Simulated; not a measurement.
# How NaLiH2O2 (model structure) absorbs and reflects light, part 2 of 3

Aim: the dielectric function of NaLiH2O2 (model structure), and the optical constants that follow from it. The structure is a model built here, which may or may not match a known phase. It was built so: 1 of the 2 Na atoms of the cell replaced by Li in the Cmcm structure of NaHO.

DFT, PBE, plane-wave PAW, default files, scalar-relativistic, independent-particle optical response without local fields.

So far: Starting point; Relaxation. The relaxed cell has a, b, c = 3.272, 3.280, 11.113 Å (conventional setting).

## Step 3: Ground state and bands

First the ground state: is it a metal or has it a gap?

This step: DFT, PBE, plane-wave PAW, default files, scalar-relativistic, ground state.

The input, input.yaml:

```yaml
crystal:
  lattice:
    - [1.6400940004, -5.556668318, 0.0]
    - [1.6400940004, 5.556668318, 0.0]
    - [0.0, 0.0, 3.2716244425]
  atoms:
    - { symbol: Na, position: [0.3366763323, 0.6633236677, 0.75] }
    - { symbol: O, position: [0.1370475124, 0.8629524876, 0.75] }
    - { symbol: O, position: [0.8563121014, 0.1436878986, 0.25] }
    - { symbol: Li, position: [0.6764414018, 0.3235585982, 0.25] }
    - { symbol: H, position: [0.9435884065, 0.0564115935, 0.25] }
    - { symbol: H, position: [0.0499342457, 0.9500657543, 0.75] }
kpoints:
  mp_grid: { grid: [7, 7, 7] }
  band_path:
    path:
      - [[0.0, 0.0, 0.0], [0.27177953, 0.27177953, 0.0], [0.0, 0.5, 0.0], [0.0, 0.5, 0.5], [0.27177953, 0.27177953, 0.5], [0.0, 0.0, 0.5], [0.0, 0.0, 0.0], [-0.5, 0.5, 0.0], [-0.27177953, 0.72822047, 0.0], [-0.27177953, 0.72822047, 0.5], [-0.5, 0.5, 0.5], [-0.5, 0.5, 0.0]]
      - [[0.0, 0.0, 0.5], [-0.5, 0.5, 0.5]]
    npoints: 5
scf:
  occupations: { method: fermi_dirac, width: 0.05 }
  n_extra_bands: 10
hamiltonian:
  xc: pbe
  pseudopotentials: { kind: paw }
output:
  forces: true
  stress: true
  populations: true
  write_bands: true
  write_density: true
  write_potential: true
  elf: true
  volumetric_format: npy
```

On the command line:

```console
$ dft run input.yaml --threads 2 --pin off --max-ram 5120MiB --backend cpu --events-out ev --progress --plain --runs-dir out
```

Numbers of over 12 decimals in the logs are rounded to 6 here.

What it wrote:

```text
[...]
Crystal: 6 atoms, lattice volume = 59.632 Å³
Basis set: ecut = 420 eV, 1177 PW (Γ), exchange–correlation on 80×80×48 points (8 copies of the dense FFT grid, shifted against one another)
Bands: 23, of which v1, the nominal top of the filled ones, is band 13 counted from 1 (12 counted from 0)
Symmetry: 4 space group operations
[...]
k-points: 64 of 343 (time reversal used)
[...]
SCF iter   1: F=—  HF=-2860.902888 eV  |F-HF|=—  |Δ(HF+E_count)|=         —  Δρ=2.11e-3  dr2=3.22e-3  ethr=1.77e-3  ⟨swp⟩=5.9  Hψ=6943  notcnv=0  defer=91
[...]
SCF iter   7: F=-2860.901151 eV  HF=-2860.901151 eV  |F-HF|=2.36e-9  |Δ(HF+E_count)|=   1.46e-7  Δρ=4.85e-6  dr2=7.23e-9  ethr=3.85e-10  ⟨swp⟩=12.3  Hψ=9317  notcnv=0
SCF 1 converged in 7 iterations: F = -2860.901151 eV  dr2 = 7.23e-9
[...]
NSCF: frozen V_eff on 62 k-points
SCF converged after 7 iterations
Free energy (F): -2860.901151 eV
[...]
Internal energy: -2860.901151 eV  (E = F + TS)
E sigma→0 (E₀):  -2860.901151 eV
Fermi energy:    2.924231 eV
[...]
--- Forces (eV/Å), atoms counted from 1 ---
  atom   1  Na     0.00000000    -0.00012974     0.00000000
  atom   2  O      0.00000000     0.00367991    -0.00000000
  atom   3  O      0.00000000    -0.00444634     0.00000000
  atom   4  Li     0.00000000     0.00030081    -0.00000000
  atom   5  H      0.00000000     0.00350235     0.00000000
  atom   6  H      0.00000000    -0.00291514    -0.00000000
  max |Σ_I F_I| component: 8.16e-6 eV/Å
--- Stress (GPa, compression-positive) ---
       -0.033985      -0.000000      -0.000000
       -0.000000       0.034479      -0.000000
       -0.000000      -0.000000      -0.036034
  P = ⅓ Tr σ = -0.0118 GPa (-0.118 kbar)
--- Band table (eV; the first three rows and the last of 64) ---
  k-point 0: bands = [... 9 lower, 0.7684, 0.9085, 1.1041, 1.2470, 4.3742, 9.8540, 10.6685, 12.7168, ... 6 higher]
  k-point 1: bands = [... 9 lower, 0.4650, 0.8194, 0.9208, 1.1314, 4.8632, 10.1408, 10.6650, 12.3626, ... 6 higher]
  k-point 2: bands = [... 9 lower, -0.1554, 0.0957, 0.9356, 1.2085, 5.8937, 10.0419, 10.5707, 11.3469, ... 6 higher]
  k-point 63: bands = [... 9 lower, -0.3332, -0.1689, 0.9311, 1.2874, 6.7929, 7.7850, 10.6972, 11.8626, ... 6 higher]
--- Löwdin populations: 6 sites ---
  site symbol       q [e]
     0     Na      8.2462
     1      O      6.9622
     2      O      6.9990
     3     Li      2.2542
     4      H      0.6689
     5      H      0.6736
  spilling = 0.007531 (of n_electrons = 26.000000)
```

Run time: 3.1 s. Hardware: 2 threads of Intel Xeon 6975P-C (Granite Rapids), shared host; peak memory 0.47 GiB; 5.9 s of CPU time.

Numbers from this step:

```
free energy                  : -2860.9012 eV
Fermi energy                 : 2.924 eV
gap by band count            : 3.072 eV
electrons                    : 26
symmetry operations          : 4
pressure                     : -0.01185 GPa
gap on the k-mesh            : 3.072 eV
volume                       : 59.63 Å³
gap on the path              : 3.070 eV
least direct gap on the path : 3.127 eV
```

There is a gap, 3.07 eV on the path, so no carriers' term is needed. The cell is left with a pressure of 0.0 GPa after its relaxation.

The electronic bands at the labelled points (eV, zero at the Fermi level; v1 is the highest filled band, c1 the lowest empty one):

| point | v4 | v3 | v2 | v1 | c1 | c2 | c3 | c4 |
| --- | --- | --- | --- | --- | --- | --- | --- | --- |
| Γ | -2.16 | -2.02 | -1.82 | -1.68 | 1.45 | 6.93 | 7.74 | 9.79 |
| 0.60 of the way | -3.20 | -2.89 | -2.06 | -1.63 | 3.20 | 6.02 | 7.81 | 8.91 |
| X | -3.56 | -3.07 | -2.01 | -1.64 | 3.98 | 5.44 | 7.28 | 9.16 |
| 0.60 of the way | -3.57 | -3.12 | -2.01 | -1.63 | 4.18 | 5.10 | 7.45 | 9.11 |
| S | -3.56 | -3.14 | -2.01 | -1.63 | 4.27 | 4.96 | 7.50 | 9.10 |
| 0.40 of the way | -3.44 | -3.15 | -2.37 | -2.18 | 4.93 | 5.28 | 7.97 | 8.77 |
| R | -3.41 | -3.40 | -2.77 | -2.76 | 6.62 | 6.74 | 6.92 | 7.48 |
| 0.40 of the way | -3.40 | -3.40 | -2.77 | -2.76 | 6.60 | 6.73 | 6.93 | 7.49 |
| A | -3.38 | -3.37 | -2.77 | -2.77 | 6.47 | 6.67 | 7.03 | 7.51 |
| 0.40 of the way | -3.39 | -3.38 | -2.61 | -2.60 | 5.72 | 5.79 | 8.18 | 8.34 |
| Z | -3.60 | -3.35 | -1.99 | -1.63 | 4.81 | 5.03 | 7.40 | 8.51 |
| 0.60 of the way | -2.70 | -2.40 | -2.00 | -1.77 | 2.32 | 7.36 | 7.73 | 8.91 |
| Γ | -2.16 | -2.02 | -1.82 | -1.68 | 1.45 | 6.93 | 7.74 | 9.79 |
| 0.60 of the way | -2.10 | -2.08 | -1.77 | -1.73 | 1.94 | 5.91 | 8.27 | 9.47 |
| Y | -2.13 | -2.00 | -1.84 | -1.69 | 2.25 | 5.45 | 8.45 | 9.42 |
| 0.60 of the way | -3.05 | -2.53 | -1.99 | -1.74 | 3.02 | 6.42 | 7.48 | 9.22 |
| X1 | -3.56 | -3.07 | -2.01 | -1.64 | 3.98 | 5.44 | 7.28 | 9.16 |
| 0.40 of the way | -3.45 | -3.08 | -2.35 | -2.21 | 4.62 | 5.72 | 7.73 | 8.81 |
| A1 | -3.38 | -3.37 | -2.77 | -2.77 | 6.47 | 6.67 | 7.03 | 7.51 |
| 0.60 of the way | -3.22 | -3.15 | -2.31 | -2.13 | 4.73 | 4.88 | 8.15 | 8.75 |
| T | -3.29 | -3.14 | -1.99 | -1.63 | 4.30 | 4.32 | 7.90 | 8.85 |
| 0.60 of the way | -2.53 | -2.35 | -2.08 | -1.68 | 2.72 | 5.90 | 7.64 | 9.47 |
| Y | -2.13 | -2.00 | -1.84 | -1.69 | 2.25 | 5.45 | 8.45 | 9.42 |
| jump to Z | -3.60 | -3.35 | -1.99 | -1.63 | 4.81 | 5.03 | 7.40 | 8.51 |
| 0.40 of the way | -3.49 | -3.28 | -1.99 | -1.63 | 4.63 | 4.76 | 7.59 | 8.65 |
| T | -3.29 | -3.14 | -1.99 | -1.63 | 4.30 | 4.32 | 7.90 | 8.85 |

The electronic bands as a text plot (rows in eV, shown from -7.4 to 7.5 only; labels by their first letter):

```
    7.1 |+++   +      ++++    + +++++      ++++  ++       +
    6.5 |            +++++           +    ++     ++
    5.9 |   +       ++    ++   +      +  +     +++ +      +++
    5.3 |    ++++ +++       +++        ++   +++ +   +   ++   +
    4.7 |        +++         ++                +     ++       ++
    4.1 |    +++++             +            +++        +        +
    3.4 |   +                              +            +++
    2.8 |                       ++       ++                +
    2.2 |  +                      +   +++                   ++
    1.6 |++                        +++
    1.0 |
    0.4 |
   -0.3 |
   -0.9 |
   -1.5 |**********           ***** **** *****        ***********
   -2.1 |***********        ********************     ************
   -2.7 |  **       ********    ***      ***    *****   ****
   -3.3 |   **********************        ****************    ***
   -4.0 |
   -4.6 |
   -5.2 |
   -5.8 |********************  ********    *********
   -6.4 |          *************       *****  *******************
   -7.0 |**********             *******     **
         Γ     XS     R A     Z     Γ  Y    X     A    T    Y|Z T
```

Electrostatic potential energy in the ab plane of the cell as run, not the conventional one, at fractional z = 0.250, with atoms of O and Li and H within 0.2 Å of it. With pseudopotentials it is smooth inside the atoms' cores, unlike the true potential.

Values in eV, 16 rows by 16 columns, each cell a mean:
```
  5   6   7   7   6   5   5   5   6   6  -5 -16  -8 -12 -13   1
  6   7   7   7   6   6   6   6   7   6   3   2   1   0   2   5
  7   7   7   7   6   6   6   7   7   6   6   4   3   4   5   6
  6   7   6   6   6   6   6   7   7   6   6   5   5   5   6   6
  5   6   6   6   6   6   6   6   6   6   5   5   5   5   5   5
  4   5   6   6   6   6   6   6   6   6   5   5   5   4   4   3
  4   5   6   6   6   6   6   6   6   6   5   4   3   1   0   2
  5   6   7   7   7   6   6   6   6   5   4   1  -5 -10  -6   2
  6   6   6   7   6   6   6   6   5   4   0 -10 -20 -17  -4   4
  3   3   5   6   6   6   5   5   4   0 -13 -28 -27 -12   2   5
-19  -5   4   5   5   5   5   4   1 -12 -30 -33 -17  -1   2  -9
-27  -3   3   4   5   5   5   2  -8 -24 -31 -17  -1  -2 -22 -34
-18  -3   2   4   5   5   4  -2 -15 -21 -14  -1  -3 -26 -38 -38
-26  -6   3   5   6   5   3  -4 -11  -7   1   0 -24 -38 -39 -35
-21   1   5   6   6   5   2   0   0   3   4 -16 -37 -38 -37 -38
  0   5   6   7   6   5   3   3   4   5  -1 -27 -34 -27 -35 -26
```
Atoms in or near the plane, at fractional coordinates: O at (0.86, 0.14), Li at (0.68, 0.32), H at (0.94, 0.06).

ELF in the ab plane of the cell as run, not the conventional one, at fractional z = 0.250, with atoms of O and Li and H within 0.2 Å of it. It is the smooth field of the valence electrons, not physical close to the nuclei.

Ten even steps from '0' (0.07 × 1e-1) to '9' (9.81 × 1e-1), each cell a mean:
```
0000000047887884
0000000267767730
0000000366544200
0000000243221000
0000000111100000
0000000000000000
0011100000000000
1354200000001200
5775200000038601
8874200000599315
8863100004994168
7753000029942687
8851000058426756
9830000021167448
9400000001686579
4000000015887899
```
Atoms in or near the plane, at fractional coordinates: O at (0.86, 0.14), Li at (0.68, 0.32), H at (0.94, 0.06).

(Part 2 of 3 ends here.)

[Logs are printed without paths, hosts, clocks, repeated set-up lines and the standing remarks that a program may print on its own settings, such as how far it seeks lower states.]

[Hosts, paths, dates, database ids (printed as entryN), source tags and the programs' standing remarks are cut or masked in the printed files.]
